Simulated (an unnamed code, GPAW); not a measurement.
## IrSI (model structure): second-harmonic generation and kin

Wanted: χ(2) of IrSI (model structure) below and across the gap. The structure is a model built here, which may or may not match a known phase. The cell is first relaxed with the unnamed code.

Method: DFT, RPBE, plane-wave PAW (GPAW data sets), scalar-relativistic, independent-particle second-harmonic generation, in GPAW 26.7.0.

### 1. The starting structure

The cell holds 3 atoms: 1 Ir, 1 I and 1 S. Its edges and angles: a = 3.680 Å, b = 3.680 Å, c = 29.319 Å, α = 90.0°, β = 90.0°, γ = 120.0°. All Co replaced by Ir in a single layer of CoSI. Vacuum lies along c. The height across the vacuum is the one that the program set for its solve, not the one typed.

### 2. Relaxation

Spectra hang on bond lengths, so the cell is first brought to its minimum.

This step: DFT, RPBE, plane-wave PAW, default files, scalar-relativistic, relaxation (unnamed code).

File input.yaml:

```yaml
crystal:
  lattice:
    - [3.67985671, 0.0, 0.0]
    - [-1.841804, 3.18576576, 0.0]
    - [0.0, 0.0, 18.66226539]
  atoms:
    - { symbol: Ir, position: [0.0, 0.0, 0.51584823] }
    - { symbol: I, position: [0.33589816, 0.66410184, 0.42607001] }
    - { symbol: S, position: [0.66656581, 0.33343419, 0.57392999] }
  periodic: [true, true, false]
kpoints:
  mp_grid: { grid: [7, 7, 1] }
scf:
  occupations: { method: fermi_dirac, width: 0.05 }
hamiltonian:
  xc: rpbe
output:
  forces: true
  stress: true
relax:
  f_tol: 0.02
  max_steps: 50
  cell: {}
```

Command:

```bash
dft run input.yaml --threads 1 --pin off --max-ram 4096MiB --backend cpu --events-out ev --progress --plain --runs-dir out
```

Numbers of over 12 decimals in the logs are rounded to 6 here.

Output:

```text
[...]
F+E_penalty+E_count = -20376.48096463 eV   max|allowed force component| = 8.266e-4 eV/Å   (the final SCF, on the basis selected at the relaxed cell)
  cell:  # Å, volume = 343.2795 Å³
    - [3.676947, 0.001054, 0]
    - [-1.839435, 3.183774, 0]
    - [0, 0, 29.318804]
  atoms:
    - { symbol: Ir, position: [0.00082451, -0.00082451, 0.329076] }
    - { symbol: I, position: [0.334141, 0.665859, 0.268180] }
    - { symbol: S, position: [0.667499, 0.332501, 0.367625] }
[key lines of the parts left out:]
SCF converged after 7 iterations
Free energy (F): -20376.480965 eV
Fermi energy:    -4.481764 eV
P = ½ c Tr σ = 0.0013 N/m
```

Wall time 70 s (1 thread of Arm Neoverse V2, shared host); peak memory 0.51 GiB.

With the open boundary the program solves in a cell lengthened to 29.3 Å along the normal; volumes below are of that cell.

Step by step:

| step | energy less that of the first step (eV) | largest force component (eV/Å) | volume (Å³) |
| --- | --- | --- | --- |
| 1 | 0.0000 | 0.8827 | 343.71 |
| 2 | -0.0069 | 0.9329 | 343.35 |
| 3 | -0.0521 | 0.0390 | 345.27 |
| 4 | -0.0526 | 0.0263 | 344.21 |
| 5 | -0.0527 | 0.0211 | 343.95 |
| 6 | -0.0528 | 0.0007 | 343.28 |
| 7* | -0.0527 | 0.0008 | 343.28 |

Relaxation steps marked * repeat the geometry before them on a plane-wave basis chosen anew for their cell, so energy and pressure can jump there.

Forces are held to the 2 operations that the run works with; a distortion that breaks them can't arise in this run.

| cell as run | before | after | change |
| --- | --- | --- | --- |
| a (Å) | 3.680 | 3.677 | -0.1 % |
| b (Å) | 3.680 | 3.677 | -0.1 % |
| γ (°) | 120.03 | 120.00 | -0.0 % |

The atoms that moved most (Å, along periodic axes as changes of fractional coordinates times the final cell, across vacuum about the mean position):

| atom | dx | dy | dz | length |
| --- | --- | --- | --- | --- |
| I2 | -0.010 | 0.006 | -0.089 | 0.089 |
| S3 | 0.005 | -0.003 | 0.068 | 0.068 |
| Ir1 | 0.005 | -0.003 | 0.021 | 0.022 |

The relaxed structure:

```cif
data_structure
_symmetry_space_group_name_H-M 'P 1'
_symmetry_Int_Tables_number 1
_cell_length_a 3.6769
_cell_length_b 3.6769
_cell_length_c 29.3188
_cell_angle_alpha 90.000
_cell_angle_beta 90.000
_cell_angle_gamma 120.001
_cell_volume 343.28
loop_
_atom_site_label
_atom_site_type_symbol
_atom_site_fract_x
_atom_site_fract_y
_atom_site_fract_z
_atom_site_occupancy
Ir1 Ir 0.00082 0.99918 0.32908 1
I2 I 0.33414 0.66586 0.26818 1
S3 S 0.66750 0.33250 0.36763 1
```

The relaxation ends with a largest force component of 8.3e-4 eV/Å.

### 3. Ground state

First the ground state: is it a metal or has it a gap?

This step: DFT, RPBE, plane-wave PAW (GPAW data sets), scalar-relativistic, ground state (GPAW 26.7.0).

The cell differs from the one that the last finished run ended in (c 29.319 → 18.662 Å).

File gs.py:

```python
from ase import Atoms
from ase.dft.bandgap import bandgap
from gpaw import GPAW, PW, FermiDirac

atoms = Atoms(['Ir', 'I', 'S'],
              cell=[[3.67694714, 0.00105400, 0.00000000],
                    [-1.83943525, 3.18377438, 0.00000000],
                    [0.00000000, 0.00000000, 18.66226539]],
              scaled_positions=[[0.00082451, 0.99917549, 0.51755302],
                                [0.33414068, 0.66585932, 0.42188470],
                                [0.66749878, 0.33250122, 0.57811530]],
              pbc=[True, True, False])
atoms.calc = GPAW(mode=PW(500), xc='RPBE', kpts={'size': (7, 7, 1), 'gamma': True},
                  occupations=FermiDirac(0.05), maxiter=150, txt='gs.txt')
print('energy (eV)', atoms.get_potential_energy())
print('Fermi level (eV)', atoms.calc.get_fermi_level())
print('valence electrons', atoms.calc.get_number_of_electrons())
print('gap (eV)', bandgap(atoms.calc, output=None)[0])
print('direct gap (eV)', bandgap(atoms.calc, direct=True, output=None)[0])
atoms.calc.write('gs.gpw')
```

Command:

```bash
OMP_NUM_THREADS=1 python gs.py
```

Output:

```text
__  _  _
 | _ |_)|_||  |
 |__||  | ||/\| - 26.7.0

Versions:
  Python: 3.12.14
  ASE:    3.29.0
  Numpy:  2.5.5
  Scipy:  1.18.1
  Libxc:  7.0.0

Input parameters:
  mode=PW(ecut=500.0),
  kpts=MonkhorstPack(size=(7, 7, 1), gamma=True),
  maxiter=150,
  occupations=Occupations(name='fermi-dirac', width=0.05, fixmagmom=False),
  xc=XC(name='RPBE')

Diagonalizing LCAO Hamiltonian
Converting LCAO to pw mode

[...]
|         18 |         3.763 |     0.000 |
|         19 |         4.180 |     0.000 |

Gap: 0.769 eV
Transition (v -> c):
  (s=0, k=6, n=13, [0.14, -0.14, 0.00]) -> (s=0, k=16, n=14, [0.29, 0.29, 0.00])
Direct/indirect transitions are different
Direct gap: 1.326 eV
Transition at: (s=0, k=16, n=13, [0.29, 0.29, 0.00])
vacuum-level: 3.842  # V

--- standard output ---
energy (eV) -13.926025
Fermi level (eV) -0.631763
valence electrons 28.0
gap (eV) 0.768638
direct gap (eV) 1.326005
[key lines of the parts left out:]
Converged in 14 steps
Free energy:     -13.926080
dipole moment: (-21.330917, 12.307037, -0.140569)  # |e|*Ang
```

This step gave:

```
energy                 : -13.93 eV
Fermi energy           : -0.6318 eV
gap on the k-mesh      : 0.7686 eV
direct gap on the mesh : 1.326 eV
electrons              : 28
```

There is a gap, 0.77 eV on this mesh (points off the mesh can give less).

### 4. Momentum matrix elements

Second-order sums need momentum matrix elements between all pairs of bands on a mesh that isn't folded by the point group.

This step: DFT, RPBE, plane-wave PAW (GPAW data sets), scalar-relativistic, bands at fixed density, momentum matrix elements (GPAW 26.7.0).

File nlo.py:

```python
from ase.dft.bandgap import bandgap
from gpaw import GPAW, FermiDirac
from gpaw.nlopt.matrixel import make_nlodata

calc = GPAW('gs.gpw').fixed_density(kpts={'size': (18, 18, 1), 'gamma': True}, nbands=33, convergence={'bands': 27},
                                    occupations=FermiDirac(0.001), symmetry={'point_group': False, 'time_reversal': True}, txt='nlo.txt')
print('gap (eV)', bandgap(calc, output=None)[0])
print('direct gap (eV)', bandgap(calc, direct=True, output=None)[0])
calc.write('nlo.gpw', mode='all')
make_nlodata('nlo.gpw', ni=2, nf=27).write('mml.npz')
```

Command:

```bash
OMP_NUM_THREADS=1 python nlo.py
```

Output:

```text
Diagonalizing LCAO Hamiltonian
Converting LCAO to pw mode
convergence criteria:
- Maximum integral of absolute [eigenst]ate change: 4e-08 eV^2 / valence electron
maximum number of iterations: 150

SCF iterations
|iter     |      energy | eigst |  dens |
|iter:   1||             | +2.40 |       |
|iter:   2||             | +1.13 |       |
|iter:   3||             | +0.10 |       |
[...]
|iter:   9||             | -6.33 |       |
|iter:  10||             | -7.09 |       |
|iter:  11||             | -7.67c|       |
SCF steps: 11
  __  _  _
 | _ |_)|_||  |
[...]
--------------------------------------------------------------------
Compute the momentum matrix elements:         8.936     0.004   0.1% |
 Contribution from PAW corrections:           1.171     1.171  13.1% |----|
 Contribution from pseudo wave functions:     7.761     7.761  86.8% |----------------------------------|
Get energies and fermi levels:                0.000     0.000   0.0% |
Other:                                        0.000     0.000   0.0% |
--------------------------------------------------------------------
Total:                                                  8.936 100.0%
```

Read-outs, printed or worked out from the files:

| Property | Result |
| --- | --- |
| direct gap on the mesh | 1.261 eV |

### 5. Second-harmonic generation

χ(2) couples two photons to one and vanishes in a crystal with a centre of inversion.

This step: DFT, RPBE, plane-wave PAW (GPAW data sets), scalar-relativistic, independent-particle second-harmonic generation (GPAW 26.7.0).

File shg.py:

```python
import numpy as np
from gpaw.mpi import world
from gpaw.nlopt.basic import NLOData
from gpaw.nlopt.shg import get_shg

nlodata = NLOData.load('mml.npz', comm=world)
w = np.linspace(0.05, 6, 121)
for pol in ['xxx', 'xxy', 'xxz', 'xyy']:
    x = get_shg(nlodata, freqs=w, eta=0.1, pol=pol, eshift=0, gauge='lg', out_name=f'shg_{pol}.npy')
    np.savetxt(f'shg_{pol}.txt', np.c_[w, x[1].real * 1e12, x[1].imag * 1e12], fmt='%.5g', header='eV, Re and Im chi(2) in pm/V')
```

Command:

```bash
OMP_NUM_THREADS=1 python shg.py
```

Output:

```text

--- standard output ---
Calculating SHG spectrum (in 1 cores).
Calculation in the lg gauge for element xxx.
[...]
```

This step gave:

| Item | Value |
| --- | --- |
| largest chi(2) component at low energy | 301.6 nm pm/V |
| largest chi(2) at a resonance | 1799 nm pm/V |

Sum at mesh points, not converged in k. Table of |χ(2)(−2ω;ω,ω)| by pump photon energy; values in nm pm/V:

| pump photon energy (eV) | xxx | xxy | xxz | xyy |
| --- | --- | --- | --- | --- |
| 0.25 | 0.284 | 355 | 132 | 0.289 |
| 0.50 | 0.531 | 648 | 225 | 0.545 |
| 0.75 | 1.56 | 1772 | 484 | 1.51 |
| 1.00 | 1.09 | 1193 | 489 | 1.03 |
| 1.25 | 0.324 | 491 | 615 | 0.644 |
| 1.50 | 0.692 | 708 | 432 | 0.660 |
| 1.75 | 0.227 | 343 | 196 | 0.321 |
| 2.00 | 0.305 | 491 | 292 | 0.749 |
| 2.25 | 0.419 | 471 | 172 | 0.513 |
| 2.50 | 0.218 | 321 | 179 | 0.338 |
| 2.75 | 0.216 | 122 | 98.6 | 0.0901 |
| 3.00 | 0.140 | 271 | 123 | 0.328 |
| 3.25 | 0.197 | 214 | 70.7 | 0.193 |
| 3.50 | 0.120 | 125 | 25.7 | 0.114 |
| 3.75 | 0.0867 | 62.7 | 10.7 | 0.0299 |
| 4.00 | 0.0615 | 57.4 | 58.7 | 0.0312 |
| 4.25 | 0.0145 | 64.0 | 79.9 | 0.0589 |
| 4.50 | 0.0693 | 77.6 | 64.5 | 0.0597 |
| 4.75 | 0.0206 | 25.0 | 55.7 | 0.0369 |
| 5.00 | 0.0485 | 26.2 | 42.3 | 0.00410 |
| 5.25 | 0.0364 | 19.4 | 50.6 | 0.0196 |
| 5.50 | 0.0112 | 13.9 | 23.0 | 0.00878 |
| 5.75 | 0.0221 | 16.2 | 9.16 | 0.0119 |
| 6.00 | 0.0119 | 16.3 | 10.4 | 0.0140 |

### 6. Outcome

```
largest chi(2) component at low energy (second-harmonic generation, xxy) : 302 nm pm/V
```

**Reading.** The largest component at low energy is 302 nm pm/V; the highest resonance of the components run reaches 1799 nm pm/V on the program's fine grid, a height that hangs on mesh and broadening. Heights and fine structure depend on the k-mesh and the broadening typed. These are independent-particle sums without local fields or excitons, and a gap that is too small makes χ(2) too large. The scripts print values over the cell's volume; the tables give them times the cell height, 1.87 nm. Spin-orbit coupling is left out although heavy atoms are present. Besides steps told in other documents, this task had 2 runs with a known fault of program or setting; those not told in a step above aren't shown.

[Machine, clock and banner lines and Python warnings are left out of the logs.]

[Logs are printed without paths, hosts, clocks, repeated set-up lines and the standing remarks that a program may print on its own settings, such as how far it seeks lower states.]

[Hosts, paths, dates, database ids (printed as entryN), source tags and the programs' standing remarks are cut or masked in the printed files.]
